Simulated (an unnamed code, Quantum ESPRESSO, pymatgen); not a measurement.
# Which functional reproduces the cell of BaMg2?, part 2 of 2

The experiment: a structure determination of BaMg2 (doi:10.1021/ic0400235, 2004; from the Crystallography Open Database) gives coordinates of symmetry P6_3/mmc and, in the standard setting, a = 6.6699 Å, c = 10.6020 Å, at 293 K. The entry comes from a compilation or from a paper whose title names another subject. Of 1 other database entry left by a screen for date, conditions and known doubts (one for each paper, copies merged, outliers from papers on other subjects dropped), 1 agrees within 0.3 % on the edges; its volume differs by +0.4 %. The calculations give a static lattice, without the thermal and zero-point expansion that the measured cell holds, so a cell somewhat smaller than measured can be the better one. How near does each level of theory come, and at what cost?

Plane-wave DFT relaxations.

So far, conv a (Å): step 2 (PBEsol, the base run) 6.56; step 3 (r2SCAN) 6.68; step 5 (LDA) 6.45; step 6 (PBEsol (QE, GBRV)) 6.56.

## 7. PBEsol (QE, PseudoDojo)

Level of this step: DFT, PBEsol, plane waves, PseudoDojo 0.4.1 norm-conserving potentials, scalar-relativistic, no spin, cell and ions relaxed at zero pressure, no thermal or zero-point expansion (Quantum ESPRESSO).

PBEsol is run once more in Quantum ESPRESSO, as an independent check.

pw.in reads:

```
&control
  calculation = 'vc-relax'
  pseudo_dir = './'
  outdir = './tmp'
  disk_io = 'none'
  tstress = .true.
  tprnfor = .true.
  forc_conv_thr = 3.89e-04
  etot_conv_thr = 1.0e-4
  nstep = 60
/
&system
  ibrav = 0
  nat = 12
  ntyp = 2
  ecutwfc = 84
  ecutrho = 336
  occupations = 'smearing'
  smearing = 'fd'
  degauss = 0.00367
/
&electrons
  conv_thr = 6.0e-08
  mixing_beta = 0.4
  electron_maxstep = 120
/
&ions
/
&cell
  press_conv_thr = 0.15
/
ATOMIC_SPECIES
  Ba 137.327 Ba.upf
  Mg 24.305 Mg.upf
CELL_PARAMETERS angstrom
  6.66990000 0.00000000 0.00000000
  -3.33495000 5.77630284 0.00000000
  0.00000000 0.00000000 10.60200000
ATOMIC_POSITIONS crystal
  Ba 0.33333333 0.66666667 0.05720000
  Ba 0.66666667 0.33333333 0.55720000
  Ba 0.33333333 0.66666667 0.44280000
  Ba 0.66666667 0.33333333 0.94280000
  Mg 0.00000000 0.00000000 0.00000000
  Mg 0.00000000 0.00000000 0.50000000
  Mg 0.83760000 0.67520000 0.25000000
  Mg 0.16240000 0.83760000 0.75000000
  Mg 0.32480000 0.16240000 0.25000000
  Mg 0.16240000 0.32480000 0.75000000
  Mg 0.83760000 0.16240000 0.25000000
  Mg 0.67520000 0.83760000 0.75000000
K_POINTS automatic
  6 6 3 0 0 0
```

Command:

```bash
> OMP_NUM_THREADS=1 mpirun -n 4 pw.x -nk 4 -in pw.in > pw.x.log
```

Numbers of over 12 decimals in the logs are rounded to 6 here.

Log:

```text
[banner, memory and clock lines left out]
Program PWSCF v.7.5 starts

          URL

     Message from routine setup:
     using ibrav=0 with symmetry is DISCOURAGED, use correct ibrav instead

     G-vector sticks info

     bravais-lattice index     =            0
     lattice parameter (alat)  =      12.6043  a.u.
     unit-cell volume          =    2756.4726 (a.u.)^3
     number of atoms/cell      =           12
[...]
SCF correction compared to forces is large: reduce conv_thr to get better values

     Computing stress (Cartesian axis) and pressure

          total   stress  (Ry/bohr**3)                   (kbar)     P=       -0.09
[...]
0.00000000  -0.00000091  -0.00000000            0.00       -0.13       -0.00
  -0.00000000  -0.00000000  -0.00000003           -0.00       -0.00       -0.01

     Message from routine punch:
     Nothing written, as per user request (disk_io='none')

     [... timings left out ...]
[key lines of the parts left out:]
!    total energy              =   -1173.72693272 Ry
the Fermi energy is     6.3900 ev
convergence has been achieved in  10 iterations
```

Conventional cell: a = 6.5671 Å (-1.54 %), c = 10.4532 Å (-1.40 %); volume 32.534 Å³ an atom.

PBEsol (QE, PseudoDojo): volume error -4.4 %, against -4.8 % for PBEsol; the edges move by 0.17 % at most.

## 8. r2SCAN+rVV10

A dispersion term is added to r2SCAN, to see how much it pulls the cell in. rVV10 is a nonlocal functional of the density, not a sum over atom pairs. The cutoff is 500 eV.

input.yaml reads:

```yaml
crystal:
  lattice:
    - [6.6699, 0.0, 0.0]
    - [-3.33495, 5.7763028407, 0.0]
    - [0.0, 0.0, 10.602]
  atoms:
    - { symbol: Ba, position: [0.3333333333, 0.6666666667, 0.0572] }
    - { symbol: Ba, position: [0.6666666667, 0.3333333333, 0.5572] }
    - { symbol: Ba, position: [0.3333333333, 0.6666666667, 0.4428] }
    - { symbol: Ba, position: [0.6666666667, 0.3333333333, 0.9428] }
    - { symbol: Mg, position: [0.0, 0.0, 0.0] }
    - { symbol: Mg, position: [0.0, 0.0, 0.5] }
    - { symbol: Mg, position: [0.8376, 0.6752, 0.25] }
    - { symbol: Mg, position: [0.1624, 0.8376, 0.75] }
    - { symbol: Mg, position: [0.3248, 0.1624, 0.25] }
    - { symbol: Mg, position: [0.1624, 0.3248, 0.75] }
    - { symbol: Mg, position: [0.8376, 0.1624, 0.25] }
    - { symbol: Mg, position: [0.6752, 0.8376, 0.75] }
kpoints:
  mp_grid: { grid: [6, 6, 3] }
scf:
  occupations: { method: fermi_dirac, width: 0.05 }
hamiltonian:
  xc: r2scan
  pseudopotentials: { kind: paw, paw: { folder: soft_1 } }
  dispersion: rvv10
relax:
  f_tol: 0.01
  max_steps: 60
  cell: { stress_tol: 0.02 }
output:
  forces: true
  stress: true
```

Command:

```bash
> dft run input.yaml --threads 4 --pin off --max-ram 8192MiB --backend cpu --events-out ev --progress --plain --runs-dir out
```

Log:

```text
[...]
Crystal: 12 atoms, lattice volume = 408.467 Å³
Basis set: ecut = 500 eV, 10347 PW (Γ), exchange–correlation on 240×240×360 points (64 copies of the dense FFT grid, shifted against one another)
Bands: 72, of which v1, the nominal top of the filled ones, is band 60 counted from 1 (59 counted from 0)
Symmetry: 24 space group operations
[...]
k-points: 14 of 108
[...]
- { symbol: Ba, position: [0.666667, 0.333333, 0.944204] }
    - { symbol: Mg, position: [0, 0, 0.0] }
    - { symbol: Mg, position: [0, 0, 0.5] }
    - { symbol: Mg, position: [0.839587, 0.679173, 0.25] }
    - { symbol: Mg, position: [0.160413, 0.839587, 0.75] }
    - { symbol: Mg, position: [0.320827, 0.160413, 0.25] }
    - { symbol: Mg, position: [0.160413, 0.320827, 0.75] }
    - { symbol: Mg, position: [0.839587, 0.160413, 0.25] }
    - { symbol: Mg, position: [0.679173, 0.839587, 0.75] }
[key lines of the parts left out:]
SCF converged after 6 iterations
Free energy (F): -39258.678060 eV
Fermi energy:    6.192586 eV
P = ⅓ Tr σ = 0.0088 GPa (0.088 kbar)
```

The job ended after 45 s (4 threads; peak memory 2.6 GiB).

Conventional cell: a = 6.6421 Å (-0.42 %), c = 10.5285 Å (-0.69 %); volume 33.522 Å³ an atom.

r2SCAN+rVV10: volume error -1.5 %, against -0.1 % for r2SCAN; the edges move by 0.51 % at most.

## 9. All runs together

| run | Δa (%) | Δc (%) | c/a | ΔV (%) | largest atom shift from the start (Å) | wall time |
| --- | --- | --- | --- | --- | --- | --- |
| PBEsol | -1.71 | -1.50 | 1.5929 | -4.8 | 0.006 | 19 s |
| r2SCAN | +0.09 | -0.31 | 1.5831 | -0.1 | 0.027 | 25 s |
| LDA | -3.22 | -3.06 | 1.5922 | -9.2 | 0.010 | 13 s |
| PBEsol (QE, GBRV) | -1.65 | -1.53 | 1.5915 | -4.8 | 0.004 | – |
| PBEsol (QE, PseudoDojo) | -1.54 | -1.40 | 1.5918 | -4.4 | 0.003 | – |
| r2SCAN+rVV10 | -0.42 | -0.69 | 1.5851 | -1.5 | 0.023 | 45 s |

The measured c/a is 1.5895. Shifts are changes of fractional coordinates times the final cell. The unnamed code times are on 4 threads of AMD EPYC 9R14 (Zen 4), shared host.

## 10. Summary of results

```yaml
measured_volume: 34.039 Å³ an atom
range_over_the_levels_shown_base_settings: -9.2 to -0.1 %
a_r2scan: 6.6760 Å (measured 6.6699 Å)
c_r2scan: 10.5688 Å (measured 10.6020 Å)
```

**Reading.** Among the levels shown here at base settings, second runs of a level in another program or with other potentials apart, nearest the measured volume is r2SCAN (-0.1 %) and furthest LDA (-9.2 %). Thermal and zero-point motion add to the measured volume, from a few tenths of a percent in stiff or open networks to a few percent in soft salts, soft metals and crystals of the lightest elements, and a static lattice lacks it, so the fair target lies somewhat below the measured value, by an amount that wasn't calculated. The other entries differ from the reference by up to 0.4 % in volume. The order among levels that lie close together is therefore not settled, and convergence was looked at for the base level at most. PBEsol adds 4.4 points of volume to LDA, and both lie below the measurement. Dispersion changes the volume by -1.4 points in r2SCAN+rVV10. PBEsol (QE, GBRV) lands +0.1 points from the PBEsol run in the unnamed code; its own cutoff and mesh weren't tested. PBEsol (QE, PseudoDojo) lands +0.4 points from the PBEsol run in the unnamed code; its own cutoff and mesh weren't tested. No denser mesh or higher cutoff was run at the base level, so convergence in that isn't shown. Among the unnamed-code levels shown, wall times run from 13 s (LDA) to 45 s (r2SCAN+rVV10); they depend on the number of relaxation steps and on a shared host as well as on the functional. The series held 1 more run that this account leaves out. A further level at base settings is among them, so «nearest», «furthest» and the ranges hold for the levels shown alone.

[Logs are printed without paths, hosts, clocks, repeated set-up lines and the standing remarks that a program may print on its own settings, such as how far it seeks lower states.]

[Hosts, paths, dates, database ids (printed as entryN), source tags and the programs' standing remarks are cut or masked in the printed files.]

[Quantum ESPRESSO's closing line is left out.]
